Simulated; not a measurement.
# ThSO (P4/nmm): the host for defect calculations, part 2 of 3

Aim: the runs on the perfect crystal ThSO (P4/nmm) that a defect calculation needs first.

Plane-wave PAW DFT, r2SCAN; relaxation of the host's cell and atoms (the session's first sound run).

So far. Step 2 (Host cell relaxation): Little changed from the start: no atom moved by 0.005 Å and no cell edge by 0.1 %.

### Step 5. Defect free supercell relaxed from its symmetric sites

This cell, the one that will hold the defects, is built from the relaxed host. Its coarser k-points can move the atoms a little, so it is relaxed from the symmetric sites, as the reference for the test of stability.

This step: plane-wave PAW DFT, r2SCAN; relaxation of the defect-free supercell from its symmetric sites.

pristine.symmetric/input.yaml

```yaml
crystal:
  lattice:
    - [7.9537749189, 0.0, 0.0]
    - [0.0, 7.9537749189, 0.0]
    - [0.0, 0.0, 13.5444494736]
  atoms:
    - { symbol: Th, position: [0.25, 0.0, 0.4002650007] }
    - { symbol: Th, position: [0.0, 0.25, 0.0997349993] }
    - { symbol: S, position: [0.0, 0.25, 0.3196610648] }
    - { symbol: S, position: [0.25, 0.0, 0.1803389352] }
    - { symbol: O, position: [0.0, 0.0, 0.0] }
    - { symbol: O, position: [0.25, 0.25, 0.0] }
    - { symbol: Th, position: [0.25, 0.0, 0.9002650007] }
    - { symbol: Th, position: [0.0, 0.25, 0.5997349993] }
    - { symbol: S, position: [0.0, 0.25, 0.8196610648] }
    - { symbol: S, position: [0.25, 0.0, 0.6803389352] }
    - { symbol: O, position: [0.0, 0.0, 0.5] }
    - { symbol: O, position: [0.25, 0.25, 0.5] }
    - { symbol: Th, position: [0.25, 0.5, 0.4002650007] }
    - { symbol: Th, position: [0.0, 0.75, 0.0997349993] }
    - { symbol: S, position: [0.0, 0.75, 0.3196610648] }
    - { symbol: S, position: [0.25, 0.5, 0.1803389352] }
    - { symbol: O, position: [0.0, 0.5, 0.0] }
    - { symbol: O, position: [0.25, 0.75, 0.0] }
    - { symbol: Th, position: [0.25, 0.5, 0.9002650007] }
    - { symbol: Th, position: [0.0, 0.75, 0.5997349993] }
    - { symbol: S, position: [0.0, 0.75, 0.8196610648] }
    - { symbol: S, position: [0.25, 0.5, 0.6803389352] }
    - { symbol: O, position: [0.0, 0.5, 0.5] }
    - { symbol: O, position: [0.25, 0.75, 0.5] }
    - { symbol: Th, position: [0.75, 0.0, 0.4002650007] }
    - { symbol: Th, position: [0.5, 0.25, 0.0997349993] }
    - { symbol: S, position: [0.5, 0.25, 0.3196610648] }
    - { symbol: S, position: [0.75, 0.0, 0.1803389352] }
    - { symbol: O, position: [0.5, 0.0, 0.0] }
    - { symbol: O, position: [0.75, 0.25, 0.0] }
    - { symbol: Th, position: [0.75, 0.0, 0.9002650007] }
    - { symbol: Th, position: [0.5, 0.25, 0.5997349993] }
    - { symbol: S, position: [0.5, 0.25, 0.8196610648] }
    - { symbol: S, position: [0.75, 0.0, 0.6803389352] }
    - { symbol: O, position: [0.5, 0.0, 0.5] }
    - { symbol: O, position: [0.75, 0.25, 0.5] }
    - { symbol: Th, position: [0.75, 0.5, 0.4002650007] }
    - { symbol: Th, position: [0.5, 0.75, 0.0997349993] }
    - { symbol: S, position: [0.5, 0.75, 0.3196610648] }
    - { symbol: S, position: [0.75, 0.5, 0.1803389352] }
    - { symbol: O, position: [0.5, 0.5, 0.0] }
    - { symbol: O, position: [0.75, 0.75, 0.0] }
    - { symbol: Th, position: [0.75, 0.5, 0.9002650007] }
    - { symbol: Th, position: [0.5, 0.75, 0.5997349993] }
    - { symbol: S, position: [0.5, 0.75, 0.8196610648] }
    - { symbol: S, position: [0.75, 0.5, 0.6803389352] }
    - { symbol: O, position: [0.5, 0.5, 0.5] }
    - { symbol: O, position: [0.75, 0.75, 0.5] }
basis:
  ecutwfc: 500
  xc_grid: 2
hamiltonian:
  xc: r2scan
kpoints:
  mp_grid: { grid: [1, 1, 1] }
scf:
  occupations: { method: fermi_dirac, width: 0.01 }
  max_iter: 80
output:
  forces: true
relax:
  f_tol: 0.01
  max_steps: 60
  escape_saddle: false
checkpoint:
  write: "../pristine.symmetric.run"
  compress: false
  write_wavefunctions: false
  write_every: 100000
```

The run is started by

```
> dft run input.yaml --threads 4 --pin off --max-ram 7536MiB --backend cpu --events-out ev --progress --plain --runs-dir out
```

Numbers of over 12 decimals in the logs are rounded to 6 here.

What it wrote:

```text
[...]
Crystal: 48 atoms, lattice volume = 856.856 Å³
Basis set: ecut = 500 eV, 21777 PW (Γ), exchange–correlation on 120×120×200 points (8 copies of the dense FFT grid, shifted against one another)
Bands: 240, of which v1, the nominal top of the filled ones, is band 192 counted from 1 (191 counted from 0)
Symmetry: 128 space group operations
[...]
k-points: 1
[...]
SCF iter   1: F=—  HF=-235619.783601 eV  |F-HF|=—  |Δ(HF+E_count)|=         —  Δρ=1.37e-2  dr2=2.24e0  dr2_τ=1.60e0  ethr=1.77e-3  ⟨swp⟩=7.0  Hψ=1065  notcnv=0  defer=9
[...]
SCF iter   7: F=-235620.872795 eV  HF=-235620.872795 eV  |F-HF|=1.01e-7  |Δ(HF+E_count)|=   1.57e-7  Δρ=4.48e-6  dr2=1.60e-7  dr2_τ=8.02e-9  ethr=6.51e-10  ⟨swp⟩=4.0  Hψ=802  notcnv=0
SCF 1 converged in 7 iterations: F = -235620.872795 eV  dr2 = 1.60e-7
[...]
relax step   1: F+E_penalty+E_count = -235620.87279474 eV  Δ(F+E_penalty+E_count) = +0.000e0 eV  max|allowed force component| = 6.074e-2 eV/Å  Δτ_max = 0.0000 Å  (7 SCF iters, dr2 threshold 2.50e-6 eV, accepted)
[...]
relax step   2: F+E_penalty+E_count = -235620.86526336 eV  Δ(F+E_penalty+E_count) = +7.531e-3 eV  max|allowed force component| = 1.110e-1 eV/Å  Δτ_max = 0.0195 Å  (6 SCF iters, dr2 threshold 2.31e-7 eV, rejected (line search))
relax step   3: F+E_penalty+E_count = -235620.87632572 eV  Δ(F+E_penalty+E_count) = -3.531e-3 eV  max|allowed force component| = 2.917e-2 eV/Å  Δτ_max = 0.0067 Å  (6 SCF iters, accepted)
relax step   4: F+E_penalty+E_count = -235620.87646057 eV  Δ(F+E_penalty+E_count) = -1.349e-4 eV  max|allowed force component| = 1.833e-2 eV/Å  Δτ_max = 0.0018 Å  (5 SCF iters, accepted)
SCF iter   1: F=—  HF=-235620.877188 eV  |F-HF|=—  |Δ(HF+E_count)|=         —  Δρ=6.27e-5  dr2=1.55e-5  dr2_τ=6.92e-5  ethr=8.19e-8  ⟨swp⟩=2.0  Hψ=440  notcnv=0  defer=26
[...]
SCF iter   4: F=-235620.876606 eV  HF=-235620.876606 eV  |F-HF|=9.28e-9  |Δ(HF+E_count)|=   1.59e-7  Δρ=1.42e-6  dr2=1.37e-8  dr2_τ=1.59e-9  ethr=2.60e-11  ⟨swp⟩=4.0  Hψ=801  notcnv=0
SCF 5 converged in 4 iterations: F = -235620.876606 eV  dr2 = 1.37e-8
relax step   5: F+E_penalty+E_count = -235620.87660645 eV  Δ(F+E_penalty+E_count) = -1.459e-4 eV  max|allowed force component| = 7.854e-5 eV/Å  Δτ_max = 0.0007 Å  (4 SCF iters, accepted)
[...]
SCF iter   2: F=-235620.876606 eV  HF=-235620.876606 eV  |F-HF|=3.29e-9  |Δ(HF+E_count)|=   8.24e-9  Δρ=8.76e-7  dr2=5.11e-9  dr2_τ=2.93e-10  ethr=3.53e-12  ⟨swp⟩=3.0  Hψ=551  notcnv=0
SCF 6 converged in 2 iterations: F = -235620.876606 eV  dr2 = 5.11e-9
SCF converged after 2 iterations
Free energy (F): -235620.876606 eV
[...]
Internal energy: -235620.876606 eV  (E = F + TS)
E sigma→0 (E₀):  -235620.876606 eV
Fermi energy:    12.798365 eV
[...]
--- Forces (eV/Å), atoms counted from 1 ---
  atom   1  Th     0.00000000     0.00000000    -0.00004538
  atom   2  Th     0.00000000     0.00000000     0.00004538
  atom   3  S     -0.00000000     0.00000000     0.00000287
  atom   4  S     -0.00000000    -0.00000000    -0.00000287
  atom   5  O     -0.00000000     0.00000000    -0.00000000
  atom   6  O      0.00000000     0.00000000    -0.00000000
  atom   7  Th     0.00000000     0.00000000    -0.00004538
  atom   8  Th     0.00000000     0.00000000     0.00004538
  atom   9  S     -0.00000000    -0.00000000     0.00000287
  atom  10  S     -0.00000000     0.00000000    -0.00000287
  atom  11  O     -0.00000000     0.00000000     0.00000000
  atom  12  O      0.00000000     0.00000000    -0.00000000
  atom  13  Th     0.00000000    -0.00000000    -0.00004538
  atom  14  Th     0.00000000     0.00000000     0.00004538
  atom  15  S      0.00000000     0.00000000     0.00000287
  atom  16  S     -0.00000000    -0.00000000    -0.00000287
  atom  17  O     -0.00000000     0.00000000    -0.00000000
  atom  18  O      0.00000000     0.00000000     0.00000000
  atom  19  Th     0.00000000    -0.00000000    -0.00004538
  atom  20  Th    -0.00000000     0.00000000     0.00004538
  atom  21  S      0.00000000     0.00000000     0.00000287
  atom  22  S     -0.00000000     0.00000000    -0.00000287
  atom  23  O     -0.00000000     0.00000000     0.00000000
  atom  24  O      0.00000000     0.00000000     0.00000000
  atom  25  Th     0.00000000    -0.00000000    -0.00004538
  atom  26  Th    -0.00000000    -0.00000000     0.00004538
  atom  27  S     -0.00000000     0.00000000     0.00000287
  atom  28  S     -0.00000000    -0.00000000    -0.00000287
  atom  29  O     -0.00000000     0.00000000     0.00000000
  atom  30  O      0.00000000     0.00000000    -0.00000000
  atom  31  Th     0.00000000    -0.00000000    -0.00004538
  atom  32  Th    -0.00000000    -0.00000000     0.00004538
  atom  33  S     -0.00000000    -0.00000000     0.00000287
  atom  34  S     -0.00000000    -0.00000000    -0.00000287
  atom  35  O     -0.00000000     0.00000000     0.00000000
  atom  36  O      0.00000000     0.00000000     0.00000000
  atom  37  Th    -0.00000000    -0.00000000    -0.00004538
  atom  38  Th    -0.00000000     0.00000000     0.00004538
  atom  39  S     -0.00000000     0.00000000     0.00000287
  atom  40  S     -0.00000000    -0.00000000    -0.00000287
  atom  41  O     -0.00000000     0.00000000     0.00000000
  atom  42  O      0.00000000     0.00000000     0.00000000
  atom  43  Th    -0.00000000    -0.00000000    -0.00004538
  atom  44  Th    -0.00000000     0.00000000     0.00004538
  atom  45  S      0.00000000    -0.00000000     0.00000287
  atom  46  S     -0.00000000    -0.00000000    -0.00000287
  atom  47  O     -0.00000000     0.00000000     0.00000000
  atom  48  O      0.00000000     0.00000000    -0.00000000
  max |Σ_I F_I| component: 6.65e-20 eV/Å
--- Relaxed structure (5 steps of the walk, 4 accepted, 0 SCFs on fresh bases) ---
  F+E_penalty+E_count = -235620.87660645 eV   max|allowed force component| = 7.854e-5 eV/Å
  atoms:
    - { symbol: Th, position: [0.250000, 0, 0.400400] }
    - { symbol: Th, position: [0, 0.250000, 0.099600] }
    - { symbol: S, position: [0, 0.250000, 0.320176] }
    - { symbol: S, position: [0.250000, 0, 0.179824] }
    - { symbol: O, position: [0, 0, 0] }
    - { symbol: O, position: [0.250000, 0.250000, 0] }
    - { symbol: Th, position: [0.250000, 0, 0.900400] }
    - { symbol: Th, position: [0, 0.250000, 0.599600] }
    - { symbol: S, position: [0, 0.250000, 0.820176] }
    - { symbol: S, position: [0.250000, 0, 0.679824] }
    - { symbol: O, position: [0, 0, 0.500000] }
    - { symbol: O, position: [0.250000, 0.250000, 0.500000] }
    - { symbol: Th, position: [0.250000, 0.500000, 0.400400] }
    - { symbol: Th, position: [0, 0.750000, 0.099600] }
    - { symbol: S, position: [0, 0.750000, 0.320176] }
    - { symbol: S, position: [0.250000, 0.500000, 0.179824] }
    - { symbol: O, position: [0, 0.500000, 0] }
    - { symbol: O, position: [0.250000, 0.750000, 0] }
    - { symbol: Th, position: [0.250000, 0.500000, 0.900400] }
    - { symbol: Th, position: [0, 0.750000, 0.599600] }
    - { symbol: S, position: [0, 0.750000, 0.820176] }
    - { symbol: S, position: [0.250000, 0.500000, 0.679824] }
    - { symbol: O, position: [0, 0.500000, 0.500000] }
    - { symbol: O, position: [0.250000, 0.750000, 0.500000] }
    - { symbol: Th, position: [0.750000, 0, 0.400400] }
    - { symbol: Th, position: [0.500000, 0.250000, 0.099600] }
    - { symbol: S, position: [0.500000, 0.250000, 0.320176] }
    - { symbol: S, position: [0.750000, 0, 0.179824] }
    - { symbol: O, position: [0.500000, 0, 0] }
    - { symbol: O, position: [0.750000, 0.250000, 0] }
    - { symbol: Th, position: [0.750000, 0, 0.900400] }
    - { symbol: Th, position: [0.500000, 0.250000, 0.599600] }
    - { symbol: S, position: [0.500000, 0.250000, 0.820176] }
    - { symbol: S, position: [0.750000, 0, 0.679824] }
    - { symbol: O, position: [0.500000, 0, 0.500000] }
    - { symbol: O, position: [0.750000, 0.250000, 0.500000] }
    - { symbol: Th, position: [0.750000, 0.500000, 0.400400] }
    - { symbol: Th, position: [0.500000, 0.750000, 0.099600] }
    - { symbol: S, position: [0.500000, 0.750000, 0.320176] }
    - { symbol: S, position: [0.750000, 0.500000, 0.179824] }
    - { symbol: O, position: [0.500000, 0.500000, 0] }
    - { symbol: O, position: [0.750000, 0.750000, 0] }
    - { symbol: Th, position: [0.750000, 0.500000, 0.900400] }
    - { symbol: Th, position: [0.500000, 0.750000, 0.599600] }
    - { symbol: S, position: [0.500000, 0.750000, 0.820176] }
    - { symbol: S, position: [0.750000, 0.500000, 0.679824] }
    - { symbol: O, position: [0.500000, 0.500000, 0.500000] }
    - { symbol: O, position: [0.750000, 0.750000, 0.500000] }
```

Elapsed: 32 s, on 4 threads of Arm Neoverse V1, shared host; peak memory 1.3 GiB.

The steps of the relaxation:

```csv
step,energy less that of the first step (eV),largest force component (eV/Å)
1,0.0000,0.0607
2,0.0075,0.1110
3,-0.0035,0.0292
4,-0.0037,0.0183
5,-0.0038,0.0001
```

Relaxation step 2 was tried and not accepted.

The run keeps the 128 symmetry operations that it works with, so distortions that break them were not tested.

From the first step to the last the energy fell by 0.004 eV, and the largest move was 0.007 Å (S4 and 15 other atoms alike).

(Continued in part 3 of 3.)

[Logs are printed without paths, hosts, clocks, repeated set-up lines and the standing remarks that a program may print on its own settings, such as how far it seeks lower states.]

[Hosts, paths, dates, database ids (printed as entryN), source tags and the programs' standing remarks are cut or masked in the printed files.]

[Runs of the host that timed out are not shown.]

[For some hosts the program warned that the k-mesh of the response run may be too coarse for force constants and the static dielectric constant; such warnings are not always shown.]

[The program warned that the k-mesh of a response run behind this text may be too coarse: force constants, and the static dielectric constant and all else formed from them, are not shown converged.]
